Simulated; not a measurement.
**V_Ga-H (0) in a 72-atom cell of GaN (P6_3mc)**

One charge state (0) of a complex in GaN (P6_3mc), run in a cell of 72 host atoms with 1 Ga taken out and 1 H put in.

Main program and level: unnamed code; plane-wave PAW DFT, r2SCAN and HSE06; relaxation and single points of a defect supercell.

## (1) Starting point

The cell holds 72 atoms: 35 Ga, 36 N and 1 H. Cell: a = 9.550 Å, b = 9.550 Å, c = 10.368 Å, α = 90.0°, β = 90.0°, γ = 120.0°. It derives from GaN (space group P6_3mc). Nearest the centre at fractional (0.444, 0.556, 0.500): H72 at 0.92 Å, N11 at 1.95 Å, N42 at 1.95 Å, N34 at 1.95 Å, N39 at 1.95 Å, Ga13 at 3.18 Å, Ga44 at 3.18 Å, Ga36 at 3.18 Å.

Coordinates:

```xyz
72
Lattice="9.5498 0.0000 0.0000 -4.7749 8.2704 0.0000 0.0000 0.0000 10.3677" Properties=species:S:1:pos:R:3 pbc="T T T"
Ga    1.5916    0.9189    2.5873
Ga    0.0000    1.8378    5.1792
N     1.5916    0.9189    4.5405
N     0.0000    1.8378    1.9486
Ga    1.5916    0.9189    7.7711
Ga    0.0000    1.8378   10.3630
N     1.5916    0.9189    9.7243
N     0.0000    1.8378    7.1324
Ga    0.0000    3.6757    2.5873
Ga   -1.5917    4.5947    5.1792
N     0.0000    3.6757    4.5405
N    -1.5917    4.5947    1.9486
Ga    0.0000    3.6757    7.7711
Ga   -1.5917    4.5947   10.3630
N     0.0000    3.6757    9.7243
N    -1.5917    4.5947    7.1324
Ga   -1.5917    6.4325    2.5873
Ga   -3.1833    7.3515    5.1792
N    -1.5917    6.4325    4.5405
N    -3.1833    7.3515    1.9486
Ga   -1.5917    6.4325    7.7711
Ga   -3.1833    7.3515   10.3630
N    -1.5917    6.4325    9.7243
N    -3.1833    7.3515    7.1324
Ga    4.7750    0.9189    2.5873
Ga    3.1832    1.8378    5.1792
N     4.7750    0.9189    4.5405
N     3.1832    1.8378    1.9486
Ga    4.7750    0.9189    7.7711
Ga    3.1832    1.8378   10.3630
N     4.7750    0.9189    9.7243
N     3.1832    1.8378    7.1324
Ga    3.1833    3.6757    2.5873
N     3.1833    3.6757    4.5405
N     1.5916    4.5947    1.9486
Ga    3.1833    3.6757    7.7711
Ga    1.5916    4.5947   10.3630
N     3.1833    3.6757    9.7243
N     1.5916    4.5947    7.1324
Ga    1.5917    6.4325    2.5873
Ga    0.0000    7.3515    5.1792
N     1.5917    6.4325    4.5405
N     0.0000    7.3515    1.9486
Ga    1.5917    6.4325    7.7711
Ga    0.0000    7.3515   10.3630
N     1.5917    6.4325    9.7243
N     0.0000    7.3515    7.1324
Ga    7.9582    0.9189    2.5873
Ga    6.3666    1.8378    5.1792
N     7.9582    0.9189    4.5405
N     6.3666    1.8378    1.9486
Ga    7.9582    0.9189    7.7711
Ga    6.3666    1.8378   10.3630
N     7.9582    0.9189    9.7243
N     6.3666    1.8378    7.1324
Ga    6.3666    3.6757    2.5873
Ga    4.7749    4.5947    5.1792
N     6.3666    3.6757    4.5405
N     4.7749    4.5947    1.9486
Ga    6.3666    3.6757    7.7711
Ga    4.7749    4.5947   10.3630
N     6.3666    3.6757    9.7243
N     4.7749    4.5947    7.1324
Ga    4.7749    6.4325    2.5873
Ga    3.1833    7.3515    5.1792
N     4.7749    6.4325    4.5405
N     3.1833    7.3515    1.9486
Ga    4.7749    6.4325    7.7711
Ga    3.1833    7.3515   10.3630
N     4.7749    6.4325    9.7243
N     3.1833    7.3515    7.1324
H     1.5917    5.4613    4.8780
```

Screening for the image-charge correction: ε∞ = (5.83, 5.83, 6.02), ε0 = (10.10, 10.10, 11.19), computed on the host (DFPT, PBEsol).

The cell's shortest repeat is 9.5 Å.

The run is spin-polarised, with the moment locked to 2 μB.

## (2) Relaxation, r2SCAN

Each atom starts 0.05 Å or so off its site in a random direction: a symmetric start keeps its symmetry, and would miss off-centre moves and Jahn–Teller distortions. Forces are taken at one point at (¼, ¼, ¼). The moment is locked at 2 μB to get this spin state; other moments, where tried, are runs of their own.

q0_M2.relax/input.yaml

```yaml
crystal:
  lattice:
    - [3.18327261, 0.0, 0.0]
    - [-1.5916363, 2.75679494, 0.0]
    - [0.0, 0.0, 5.18383173]
  atoms:
    - { symbol: Ga, position: [0.666667, 0.333333, 0.499106] }
    - { symbol: Ga, position: [0.333333, 0.666667, 0.999106] }
    - { symbol: "N", position: [0.666667, 0.333333, 0.875894] }
    - { symbol: "N", position: [0.333333, 0.666667, 0.375894] }
  supercell: [3, 3, 2]
  defects:
    - { vacancy: 33 }
    - { interstitial: { symbol: H, position: [0.496837, 0.660341, 0.470503] } }
basis:
  ecutwfc: 500
  xc_grid: 2
hamiltonian:
  xc: r2scan
  pseudopotentials: { kind: paw, paw: { folder: soft_1 } }
kpoints:
  mp_grid: { grid: [1, 1, 1], shift: [0.25, 0.25, 0.25] }
magnetization:
  spin_polarized: true
  initial_magnetization: 2
  spin_locking: { lock_magnetization: hard }
scf:
  occupations: { method: fixed }
  max_iter: 100
output:
  forces: true
  charged_corrections:
    epsilon: [5.83, 5.83, 6.02]
    static_epsilon: [10.1, 10.1, 11.19]
    defect_position: [0.444444, 0.555556, 0.499553]
relax:
  f_tol: 0.02
  max_steps: 60
  random_displacement: { amplitude: 0.05, seed: 831 }
checkpoint:
  write: "../q0_M2.relax.run"
  compress: false
  write_wavefunctions: true
  write_every: 100000
```

Run with:

```
dft run input.yaml --threads 32 --pin off --max-ram 84787MiB --backend cuda --events-out ev --progress --plain --runs-dir out --max-vram 78GiB
```

Numbers of over 12 decimals in the logs are rounded to 6 here.

The log of the run:

```text
[... repeated set-up lines and file paths are left out, and long positions are rounded to six places ...]
Warning: This run holds its total moment fixed (magnetization.spin_locking.lock_magnetization: hard) and mixes its density by anderson or broyden (scf.mixing.algorithm, typed or taken by auto). [...]
Engine: dft, aarch64-unknown-linux-gnu
Pseudopotentials: kind: paw
Pseudopotential: Ga, paw, valence charge 13, recommended cutoff 500 eV (meta_gga), soft_1/Ga.paw
Pseudopotential: N, paw, valence charge 5, recommended cutoff 500 eV (meta_gga), soft_1/N.paw
Pseudopotential: H, paw, valence charge 1, recommended cutoff 500 eV (meta_gga), soft_1/H.paw
Functional definition: r2SCAN
  parameter k0 = 0.174
  parameter k1 = 0.065
  parameter a1 = 4.9479
  exchange = r2scan_x(k0 = k0, k1 = k1, a1 = a1)
  correlation = r2scan_c
[...]
Crystal: 72 atoms, lattice volume = 818.845 Å³
Basis set: ecut = 500 eV, 20899 PW (Γ), exchange–correlation on 144×144×160 points (8 copies of the dense FFT grid, shifted against one another)
Bands: 391, of which v1, the nominal top of the filled ones, is band 318 counted from 1 (317 counted from 0)
Symmetry: 1 space group operations
k-points: 1
Non-local potential: Ga, projectors of the file, l = 0: 2, l = 1: 2, l = 2: 3, l = 3: 1
Non-local potential: N, projectors of the file, l = 0: 2, l = 1: 2, l = 2: 1
Non-local potential: H, projectors of the file, l = 0: 2, l = 1: 1
PAW form: soft (Blöchl's): semilocal exchange-correlation on the pseudo side does not see the compensation charge
PAW frozen core: Ga, regenerated for the run's functional (the file was generated under x = pbe(κ = 0.804, μ = 0.219515), c = pbe(β = 0.066725))
PAW frozen core: N, regenerated for the run's functional (the file was generated under x = pbe(κ = 0.804, μ = 0.219515), c = pbe(β = 0.066725))
PAW one-centre angular grid: Ga, 590 points (default); XC on 160 Gauss nodes
PAW one-centre angular grid: N, 302 points (default); XC on 160 Gauss nodes
PAW one-centre angular grid: H, 302 points (default); XC on 160 Gauss nodes
Initial density: superposition of atomic densities (chi_scale 0.1, normalization cell, long waves kept (reshape's long-wave potential 0.25 eV rms))
Starting moments: Σ|m| = 2 μB on 72 of 72 sites
Initial wavefunctions: pseudopotential atomic-orbital guess
[...]
Functional: x = r2scan, c = r2scan; τ floored in thin density (d = 2e-4 eV/Å³)
SCF iter   1: F=—  HF=-146586.261047 eV  |Δ(HF+E_count)|=         —  Δρ=6.05e-2 (↑5.63e-2 ↓6.05e-2)  dr2=8.79e1  dr2_τ=2.52e0  dr2_m=8.19e-1  M=2.000 μB ∫|m|=2.134 μB  Hψ=2045
preconditioner: auto → Resta (q_TF=auto, 2.616 Å⁻¹)  ε∞=4.4  [insulator: Δε(μ)=0.726 eV  Ē_g=17.807 eV  n_scr=236 (ndim 8)  ℏωp=32.7 eV  f_vac=0.000  ε∞_Penn≈4.4]
spin=Collinear: Resta preconditioning applied to the charge; magnetization (m = ρ↑ − ρ↓) channel mixes plain (no charge-response kernel on spin).
SCF iter   2: F=—  HF=-146572.510575 eV  |Δ(HF+E_count)|=    1.38e1  Δρ=3.71e-2 (↑3.71e-2 ↓3.64e-2)  dr2=3.19e1  dr2_τ=1.29e-1  dr2_m=1.42e-2  M=2.000 μB ∫|m|=2.373 μB  Hψ=1488  κ⁻¹=1.0e0(r=1)
[...]
SCF iter  14: F=-146569.950740 eV  HF=-146569.950740 eV  |Δ(HF+E_count)|=   2.38e-5  Δρ=1.26e-5 (↑1.09e-5 ↓1.26e-5)  dr2=3.02e-6  dr2_τ=1.76e-8  dr2_m=4.23e-8  M=2.000 μB ∫|m|=2.358 μB  Hψ=2062
SCF 1 converged in 14 iterations: F = -146569.950740 eV  dr2 = 3.02e-6
  greatest PAW one-centre occupation: 0.994 electrons in one spin orbital (limit 2), on the Ga atom at site 35 (counted from 0), in its partial waves of l = 2
relax step   1: F+E_penalty+E_count = -146569.95073994 eV  Δ(F+E_penalty+E_count) = +0.000e0 eV  max|allowed force component| = 1.965e0 eV/Å  Δτ_max = 0.0000 Å  (14 SCF iters, dr2 threshold 1.00e-5 eV, accepted)
[... the SCF cycles and remarks between the steps are left out from here to the last step ...]
relax step   2: F+E_penalty+E_count = -146571.72516708 eV  Δ(F+E_penalty+E_count) = -1.774e0 eV  max|allowed force component| = 1.113e0 eV/Å  Δτ_max = 0.1672 Å  (11 SCF iters, dr2 threshold 1.00e-4 eV, accepted)
relax step   3: F+E_penalty+E_count = -146572.21270248 eV  Δ(F+E_penalty+E_count) = -4.875e-1 eV  max|allowed force component| = 5.072e-1 eV/Å  Δτ_max = 0.0745 Å  (10 SCF iters, dr2 threshold 7.75e-5 eV, accepted)
relax step   4: F+E_penalty+E_count = -146572.21939383 eV  Δ(F+E_penalty+E_count) = -6.691e-3 eV  max|allowed force component| = 1.315e-1 eV/Å  Δτ_max = 0.0396 Å  (9 SCF iters, dr2 threshold 5.34e-5 eV, accepted)
relax step   5: F+E_penalty+E_count = -146572.22687043 eV  Δ(F+E_penalty+E_count) = -7.477e-3 eV  max|allowed force component| = 2.318e-2 eV/Å  Δτ_max = 0.0258 Å  (10 SCF iters, dr2 threshold 1.16e-6 eV, accepted)
[...]
SCF iter  10: F=-146572.227087 eV  HF=-146572.227087 eV  |Δ(HF+E_count)|=   1.84e-8  Δρ=1.23e-6 (↑9.49e-7 ↓1.23e-6)  dr2=3.48e-8  dr2_τ=2.47e-10  dr2_m=1.00e-9  M=2.000 μB ∫|m|=2.383 μB  Hψ=2026
SCF 6 converged in 10 iterations: F = -146572.227087 eV  dr2 = 3.48e-8
relax step   6: F+E_penalty+E_count = -146572.22708703 eV  Δ(F+E_penalty+E_count) = -2.166e-4 eV  max|allowed force component| = 1.190e-2 eV/Å  Δτ_max = 0.0023 Å  (10 SCF iters, accepted)
[...]
NSCF: frozen V_eff on 1 k-points
the band table was solved once a step of the walk had ended and its energy, with any forces and stress, was formed, with the checks that follow a solve (3735 applications of the Hamiltonian). They found nothing against the state; [...]
[...]
iter 1 solved again at ethr=5.59e-12 eV; its pass at ethr=3.10e-3 eV (dr2=3.55e-8 eV) is discarded
SCF iter   1: F=—  HF=-146572.227087 eV  |Δ(HF+E_count)|=         —  Δρ=1.23e-6 (↑9.49e-7 ↓1.23e-6)  dr2=3.48e-8  dr2_τ=2.47e-10  dr2_m=1.01e-9  M=2.000 μB ∫|m|=2.383 μB  Hψ=2808
[...]
SCF iter   2: F=-146572.227087 eV  HF=-146572.227087 eV  |Δ(HF+E_count)|=   3.23e-9  Δρ=7.82e-7 (↑6.91e-7 ↓7.82e-7)  dr2=1.87e-8  dr2_τ=8.34e-11  dr2_m=1.36e-10  M=2.000 μB ∫|m|=2.383 μB  Hψ=1428
SCF 7 converged in 2 iterations: F = -146572.227087 eV  dr2 = 1.87e-8
[...]
NSCF: frozen V_eff on 1 k-points
the band table was solved once a step of the walk had ended and its energy, with any forces and stress, was formed, with the checks that follow a solve (2876 applications of the Hamiltonian). They found nothing against the state; [...]
SCF converged after 2 iterations
Stability not checked: this state was not tested for a lower state beside it, because the mixer in use, unlike msr1, does not test its closes by its own steps (another_mixer; see scf.mixing.algorithm and scf.lower_state_search)
Magnetization: 2.0000 μB (319.0000 up, 317.0000 down)
Absolute magnetization: 2.3863 μB (∫|ρ↑−ρ↓|, with the PAW one-centre terms)
Spin contamination: 0.0224 ħ² per cell (⟨S²⟩ above its minimum at these occupations)
Per-site moments (μB) at R_I (Å): [(8.127626929346668e-6, 0.801415), (0.000145832, 0.781008), (0.00182801, 0.798248), [... 6 left out ...]
Free energy (F): -146572.227087 eV
Harris-Foulkes:  -146572.227087 eV  (|F-HF|=0.00e0)
Internal energy: -146572.227087 eV  (E = F + TS)
E sigma→0 (E₀):  -146572.227087 eV
Fermi energy:    9.128878 (↑ 8.842729, ↓ 9.128878) eV
--- Per-component energies (eV) ---
  E_band       = -704.221325
  E_kinetic    = 8553.552381
  E_local      = -51462.652772  (includes V_loc(G=0)·N_el)
  E_nonlocal   = -1818.356135
  E_hartree    = 32295.389521
  E_xc         = -4120.751516
  E_vxc        = -4994.103815  (∫ρ·V_xc dr)
  E_paw        = -75080.209714  (= ΣΔE_a)
  E_vpaw       = -15846.409241  (= ΣTr[D̂ρ^β])
  E_aug_tail   = 0.000730  (compensation charges beyond the density's cutoff)
  E_vtau       = 272.969250  (kinetic-family band-sum trace: ∫τ·v_τ [+ j·A + Jᵃ·Aᵃ] dr)
  E_ewald      = -54915.277961
  E_core_change = -23.921620  (= ΣΔE_core)
  E_smearing   = -0.000000  (= −TS)
  E_closure    = 0.000000  (closes the sum)
  Σ components = -146572.227087   (vs F -146572.227087, Δ=0.00e0)
--- Forces (eV/Å), atoms counted from 1 ---
  atom   1  Ga    -0.00209400     0.00041294     0.00004624
  atom   2  Ga    -0.00314307     0.01051364    -0.00617443
  [... 4 atoms left out ...]
  [... 66 more lines of this table ...]
  max |Σ_I F_I| component: 1.03e-2 eV/Å
--- Band table (eV) ---
  k-point 0 ↑: bands = ["-7.5481", "-7.3541", "-7.2385", "-7.2054", "-7.0804", "-6.9950", "-6.9381", "-6.8591", "-6.8248", "-6.7902", [... rest cut ...]
  k-point 0 ↓: bands = ["-7.5186", "-7.3313", "-7.2060", "-7.1239", "-7.0602", "-6.9613", "-6.8892", "-6.8057", "-6.7939", "-6.7538", [... rest cut ...]
--- Relaxed structure (6 steps of the walk, 6 accepted, 0 SCFs on fresh bases) ---
  F+E_penalty+E_count = -146572.22708703 eV   max|allowed force component| = 1.190e-2 eV/Å
  atoms:
    - { symbol: Ga, position: [0.222331, 0.111270, 0.249458] }
    - { symbol: Ga, position: [0.112753, 0.224562, 0.499196] }
    [... 4 atoms left out ...]
  [... 66 more lines of this table ...]
```

It took 11 s on 1 × NVIDIA GB200 with 32 threads of Arm Neoverse V2, shared host; peak memory 2.2 GiB.

The steps of the relaxation:

| step | energy less that of the first step (eV) | largest force component (eV/Å) |
| --- | --- | --- |
| 1 | 0.0000 | 1.9653 |
| 2 | -1.7744 | 1.1133 |
| 3 | -2.2620 | 0.5072 |
| 4 | -2.2687 | 0.1315 |
| 5 | -2.2761 | 0.0232 |
| 6 | -2.2763 | 0.0119 |

The atoms that moved most (Å, from the sites as typed, ahead of the random displacement):

| atom | dx | dy | dz | length |
| --- | --- | --- | --- | --- |
| N39 | -0.001 | -0.004 | 0.207 | 0.207 |
| N34 | 0.139 | -0.080 | -0.055 | 0.169 |
| N11 | -0.087 | -0.048 | -0.026 | 0.102 |
| H72 | -0.033 | 0.045 | -0.052 | 0.076 |
| N42 | -0.005 | 0.053 | -0.024 | 0.058 |
| Ga13 | -0.029 | -0.023 | -0.015 | 0.039 |
| Ga36 | 0.029 | -0.022 | -0.011 | 0.038 |
| Ga44 | 0.000 | 0.032 | -0.001 | 0.032 |

The largest force component ends at 0.0119 eV/Å, within the tolerance of 0.02 eV/Å. The energy fell by 2.28 eV, counted from the randomly displaced start.

Neighbours of the ideal centre at the end:

| atom | distance (Å) |
| --- | --- |
| H72 | 0.979 |
| N42 | 2.005 |
| N11 | 2.047 |
| N34 | 2.113 |
| N39 | 2.160 |
| Ga9 | 3.148 |
| Ga10 | 3.159 |
| Ga2 | 3.164 |
| Ga57 | 3.180 |
| Ga26 | 3.180 |
| Ga33 | 3.184 |
| Ga13 | 3.187 |
| Ga36 | 3.189 |
| Ga65 | 3.195 |
| Ga44 | 3.196 |
| Ga40 | 3.197 |

Neighbours of the added atoms: H72: N42 1.03, Ga40 2.45, Ga41 2.46 Å.

(Part 1 of 2 ends here.)

[Logs are printed without paths, hosts, clocks, repeated set-up lines and the standing remarks that a program may print on its own settings, such as how far it seeks lower states.]

[Hosts, paths, dates, database ids (printed as entryN), source tags and the programs' standing remarks are cut or masked in the printed files.]

[A defect's name tells the site on which it was built; relaxed atoms can leave that site.]

[For some hosts the program warned that the k-mesh of the response run may be too coarse for force constants and the static dielectric constant; such warnings are not shown here.]
